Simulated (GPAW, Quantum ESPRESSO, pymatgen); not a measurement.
# How much do settings move the PBEsol cell of CsAu?, part 2 of 2

A determination of CsAu (Zeitschrift fuer Anorganische und Allgemeine Chemie 619 1095 1993; from the Crystallography Open Database) has the symmetry Pm-3m by its coordinates and, in the standard setting, a = 4.2580 Å, at 293 K. The entry comes from a compilation or from a paper whose title names another subject. Of 1 other database entry left by a screen for date, conditions and known doubts (one for each paper, copies merged, outliers from papers on other subjects dropped), 1 agrees within 0.3 % on the edges; its volume differs by +0.3 %. The calculations give a static lattice, without the thermal and zero-point expansion that the measured cell holds, so a cell somewhat smaller than measured can be the better one. Before PBEsol is judged against this, how far do numerical settings move its result?

Plane-wave DFT relaxations.

So far. Step 4 (PBEsol, k-mesh 6×6×6): PBEsol, k-mesh 6×6×6: volume error -7.1 %, against -7.2 % for PBEsol; the edges move by 0.04 % at most. Step 5 (PBEsol, cutoff 408 eV): PBEsol, cutoff 408 eV: volume error -7.4 %, against -7.2 % for PBEsol; the edges move by 0.09 % at most.

## 6. PBEsol, k-mesh 10×10×10

Level of this step: DFT, PBEsol, plane waves, GBRV 1.5 ultrasoft potentials, scalar-relativistic, no spin, cell and ions relaxed at zero pressure, no thermal or zero-point expansion (Quantum ESPRESSO).

This run takes the base input with another k-mesh, to see whether the cell has converged in Brillouin-zone sampling.

Input file pw.in:

```
&control
  calculation = 'vc-relax'
  pseudo_dir = './'
  outdir = './tmp'
  disk_io = 'none'
  tstress = .true.
  tprnfor = .true.
  forc_conv_thr = 3.89e-04
  etot_conv_thr = 1.0e-4
  nstep = 60
/
&system
  ibrav = 0
  nat = 2
  ntyp = 2
  ecutwfc = 40
  ecutrho = 240
  occupations = 'smearing'
  smearing = 'fd'
  degauss = 0.00367
/
&electrons
  conv_thr = 1.0e-08
  mixing_beta = 0.4
  electron_maxstep = 120
/
&ions
/
&cell
  press_conv_thr = 0.15
/
ATOMIC_SPECIES
  Cs 132.905 cs_pbesol_v1.uspp.F.UPF
  Au 196.967 au_pbesol_v1.uspp.F.UPF
CELL_PARAMETERS angstrom
  4.25800000 0.00000000 0.00000000
  0.00000000 4.25800000 0.00000000
  0.00000000 0.00000000 4.25800000
ATOMIC_POSITIONS crystal
  Cs 0.50000000 0.50000000 0.50000000
  Au 0.00000000 0.00000000 0.00000000
K_POINTS automatic
  10 10 10 0 0 0
```

Run with:

```
> OMP_NUM_THREADS=1 mpirun -n 4 pw.x -nk 4 -in pw.in > pw.x.log
```

Log:

```text
[banner, memory and clock lines left out]
Program PWSCF v.7.5 starts

          URL

     Message from routine setup:
     using ibrav=0 with symmetry is DISCOURAGED, use correct ibrav instead

     G-vector sticks info

     bravais-lattice index     =            0
     lattice parameter (alat)  =       8.0465  a.u.
     unit-cell volume          =     520.9710 (a.u.)^3
     number of atoms/cell      =            2
[...]
Total force =     0.000000     Total SCF correction =     0.000000

     Computing stress (Cartesian axis) and pressure

          total   stress  (Ry/bohr**3)                   (kbar)     P=        0.11
[...]
0.00000000   0.00000075   0.00000000            0.00        0.11        0.00
   0.00000000   0.00000000   0.00000075            0.00        0.00        0.11

     Message from routine punch:
     Nothing written, as per user request (disk_io='none')

     [... timings left out ...]
[key lines of the parts left out:]
!    total energy              =    -177.66924232 Ry
the Fermi energy is     7.0584 ev
convergence has been achieved in  21 iterations
```

Wall time 69 s (4 MPI ranks of Arm Neoverse V2, shared host); peak memory 0.56 GiB; 4.6 min of CPU time.

Conventional cell: a = 4.1536 Å (-2.45 %); volume 35.830 Å³ an atom.

PBEsol, k-mesh 10×10×10: volume error -7.2 %, against -7.2 % for PBEsol; the edges move by 0.01 % at most.

## 7. PBEsol (QE, PseudoDojo)

Quantum ESPRESSO runs PBEsol again with another set of potentials, PseudoDojo 0.4.1 norm-conserving, and a cutoff of 1143 eV that wasn't tested.

pw.in: that of step 6 with these lines changed.

```diff
@@ -15,4 +15,4 @@
   ntyp = 2
-  ecutwfc = 40
-  ecutrho = 240
+  ecutwfc = 84
+  ecutrho = 336
   occupations = 'smearing'
@@ -32,4 +32,4 @@
 ATOMIC_SPECIES
-  Cs 132.905 cs_pbesol_v1.uspp.F.UPF
-  Au 196.967 au_pbesol_v1.uspp.F.UPF
+  Cs 132.905 Cs.upf
+  Au 196.967 Au.upf
 CELL_PARAMETERS angstrom
@@ -42,2 +42,2 @@
 K_POINTS automatic
-  10 10 10 0 0 0
+  8 8 8 0 0 0
```

Log:

```text
[banner, memory and clock lines left out]
Program PWSCF v.7.5 starts

          URL

     Message from routine setup:
     using ibrav=0 with symmetry is DISCOURAGED, use correct ibrav instead

     G-vector sticks info

     bravais-lattice index     =            0
     lattice parameter (alat)  =       8.0465  a.u.
     unit-cell volume          =     520.9710 (a.u.)^3
     number of atoms/cell      =            2
[...]
Total force =     0.000000     Total SCF correction =     0.000000

     Computing stress (Cartesian axis) and pressure

          total   stress  (Ry/bohr**3)                   (kbar)     P=        0.14
[...]
0.00000000   0.00000094   0.00000000            0.00        0.14        0.00
   0.00000000   0.00000000   0.00000094            0.00        0.00        0.14

     Message from routine punch:
     Nothing written, as per user request (disk_io='none')

     [... timings left out ...]
[key lines of the parts left out:]
!    total energy              =    -341.61137363 Ry
the Fermi energy is     8.2551 ev
convergence has been achieved in  11 iterations
```

Elapsed: 92 s, on 4 MPI ranks; peak memory 0.39 GiB.

Conventional cell: a = 4.1547 Å (-2.43 %); volume 35.857 Å³ an atom.

PBEsol (QE, PseudoDojo): volume error -7.1 %, against -7.2 % for PBEsol; the edges move by 0.02 % at most.

## 8. PBEsol, at most 3 SCF cycles

The next run changes the settings shown in the input.

pw.in: that of step 7 with these lines changed.

```diff
@@ -9,3 +9,3 @@
   etot_conv_thr = 1.0e-4
-  nstep = 60
+  nstep = 30
 /
@@ -15,4 +15,4 @@
   ntyp = 2
-  ecutwfc = 84
-  ecutrho = 336
+  ecutwfc = 40
+  ecutrho = 240
   occupations = 'smearing'
@@ -24,3 +24,3 @@
   mixing_beta = 0.4
-  electron_maxstep = 120
+  electron_maxstep = 3
 /
@@ -32,4 +32,4 @@
 ATOMIC_SPECIES
-  Cs 132.905 Cs.upf
-  Au 196.967 Au.upf
+  Cs 132.905 cs_pbesol_v1.uspp.F.UPF
+  Au 196.967 au_pbesol_v1.uspp.F.UPF
 CELL_PARAMETERS angstrom
```

Log:

```text
[banner, memory and clock lines left out]
Program PWSCF v.7.5 starts

          URL

     Message from routine setup:
     using ibrav=0 with symmetry is DISCOURAGED, use correct ibrav instead

     G-vector sticks info

     bravais-lattice index     =            0
     lattice parameter (alat)  =       8.0465  a.u.
     unit-cell volume          =     520.9710 (a.u.)^3
     number of atoms/cell      =            2
     number of atomic types    =            2
     number of electrons       =        20.00
     number of Kohn-Sham states=           14
     kinetic-energy cutoff     =      40.0000  Ry
     charge density cutoff     =     240.0000  Ry
     scf convergence threshold =      1.0E-08
     mixing beta               =       0.4000
     number of iterations used =            8  plain     mixing
     energy convergence thresh.=      1.0E-04
     force convergence thresh. =      3.9E-04
     press convergence thresh. =      1.5E-01
     Exchange-correlation= SLA  PW   PSX  PSC
                           (   1   4  10   8   0   0   0)
     nstep                     =           30

     celldm(1)=   8.046454  celldm(2)=   0.000000  celldm(3)=   0.000000
     celldm(4)=   0.000000  celldm(5)=   0.000000  celldm(6)=   0.000000

     crystal axes: (cart. coord. in units of alat)
               a(1) = (   1.000000   0.000000   0.000000 )
               a(2) = (   0.000000   1.000000   0.000000 )
               a(3) = (   0.000000   0.000000   1.000000 )

     reciprocal axes: (cart. coord. in units 2 pi/alat)
               b(1) = (  1.000000  0.000000  0.000000 )
               b(2) = (  0.000000  1.000000  0.000000 )
               b(3) = (  0.000000  0.000000  1.000000 )

     PseudoPot. # 1 for Cs read from file:
     ./cs_pbesol_v1.uspp.F.UPF
     Pseudo is Ultrasoft + core correction, Zval =  9.0
     Generated by new atomic code, or converted to UPF format
     Using radial grid of  905 points,  6 beta functions with:
                l(1) =   0
                l(2) =   0
                l(3) =   1
[...]
Q(r) pseudized with  6 coefficients,  rinner =    1.500   1.500   1.500
                                                       1.500   1.500

     PseudoPot. # 2 for Au read from file:
     ./au_pbesol_v1.uspp.F.UPF
     Pseudo is Ultrasoft + core correction, Zval = 11.0
     Generated by new atomic code, or converted to UPF format
     Using radial grid of  985 points,  7 beta functions with:
[...]
l(6) =   2
                l(7) =   3
     Q(r) pseudized with  6 coefficients,  rinner =    1.900   1.900   1.900
                                                       1.900   1.900   1.900
                                                       1.900

     atomic species   valence    mass     pseudopotential
     Cs                9.00   132.90500     Cs( 1.00)
     Au               11.00   196.96700     Au( 1.00)

     48 Sym. Ops., with inversion, found

   Cartesian axes

     site n.     atom                  positions (alat units)
         1        Cs     tau(   1) = (   0.5000000   0.5000000   0.5000000  )
         2        Au     tau(   2) = (   0.0000000   0.0000000   0.0000000  )

     number of k points=    35  Fermi-Dirac smearing, width (Ry)=  0.0037
     [... k-point list left out ...]

     Dense  grid:    32675 G-vectors     FFT dimensions: (  40,  40,  40)

     Smooth grid:    17845 G-vectors     FFT dimensions: (  36,  36,  36)

     Check: negative core charge=   -0.000006

     Initial potential from superposition of free atoms

     starting charge      19.9621, renormalised to      20.0000
     Starting wfcs are   22 randomized atomic wfcs

     per-process dynamical memory:    38.2 Mb

     Self-consistent Calculation

     iteration #  1     ecut=    40.00 Ry     beta= 0.40
     Davidson diagonalization with overlap
     ethr =  1.00E-02,  avg # of iterations =  2.3

     Threshold (ethr) on eigenvalues was too large:
     Diagonalizing with lowered threshold

     Davidson diagonalization with overlap
     ethr =  1.59E-04,  avg # of iterations =  2.3

     total energy              =    -177.66191318 Ry
     estimated scf accuracy    <       0.03670791 Ry

     iteration #  2     ecut=    40.00 Ry     beta= 0.40
     Davidson diagonalization with overlap
     ethr =  1.84E-04,  avg # of iterations =  2.0

     total energy              =    -177.66751991 Ry
     estimated scf accuracy    <       0.00407430 Ry

     iteration #  3     ecut=    40.00 Ry     beta= 0.40
     Davidson diagonalization with overlap
     ethr =  2.04E-05,  avg # of iterations =  2.9

     total energy              =    -177.66787941 Ry
     estimated scf accuracy    <       0.00074670 Ry

     End of self-consistent calculation

     convergence NOT achieved after   3 iterations: stopping
     Message from routine punch:
     Nothing written, as per user request (disk_io='none')

     [... timings left out ...]
```

The job ended after 3.5 s (4 MPI ranks; peak memory 0.53 GiB).

The run stopped without converging, so none of its numbers is a property of the system.

The fault put into the input: too few SCF iterations (max_iter = 3).

No self-consistent density was reached, so no force or stress could be trusted. The cure is the default iteration limit.

## 9. All runs together

```tsv
run	Δa (%)	ΔV (%)	wall time
PBEsol	-2.45	-7.2	52 s
PBEsol, cutoff 735 eV	-2.45	-7.2	82 s
PBEsol, k-mesh 6×6×6	-2.41	-7.1	36 s
PBEsol, cutoff 408 eV	-2.53	-7.4	32 s
PBEsol, k-mesh 10×10×10	-2.45	-7.2	69 s
PBEsol (QE, PseudoDojo)	-2.43	-7.1	92 s
```

Quantum ESPRESSO times are on 4 MPI ranks of Arm Neoverse V2, shared host.

## 10. What came out

```json
{
 "measured volume": "38.600 Å³ an atom",
 "PBEsol, base settings": "35.837 Å³ an atom (-7.2 %)",
 "range over the runs of the table": "-7.4 to -7.1 %"
}
```

What this shows: Among the runs of the table, settings and potentials move the PBEsol volume by 0.2 points at most (PBEsol, cutoff 408 eV) and single edges by 0.08 %, against a volume error of -7.2 % in the base run. A denser mesh and a higher cutoff move no edge by more than 0.01 %. With other potentials the volume differs by +0.1 points (PBEsol (QE, PseudoDojo)); their own cutoffs and meshes weren't tested, so this compares set-ups and not programs. Thermal and zero-point motion add to the measured volume, from a few tenths of a percent in stiff or open networks to a few percent in soft salts, soft metals and crystals of the lightest elements. A static lattice lacks it, so the fair target lies below the measured volume, by an amount that wasn't calculated. The other entries differ from the reference by up to 0.3 % in volume. No run shown here has spin-orbit coupling, which can matter for elements this heavy. The series held 9 more runs that this account leaves out, of which 1 used unsound settings on purpose. Their results may lie outside the ranges given here.

[Logs are printed without paths, hosts, clocks, repeated set-up lines and the standing remarks that a program may print on its own settings, such as how far it seeks lower states.]

[Hosts, paths, dates, database ids (printed as entryN), source tags and the programs' standing remarks are cut or masked in the printed files.]

[Quantum ESPRESSO's closing line is left out.]
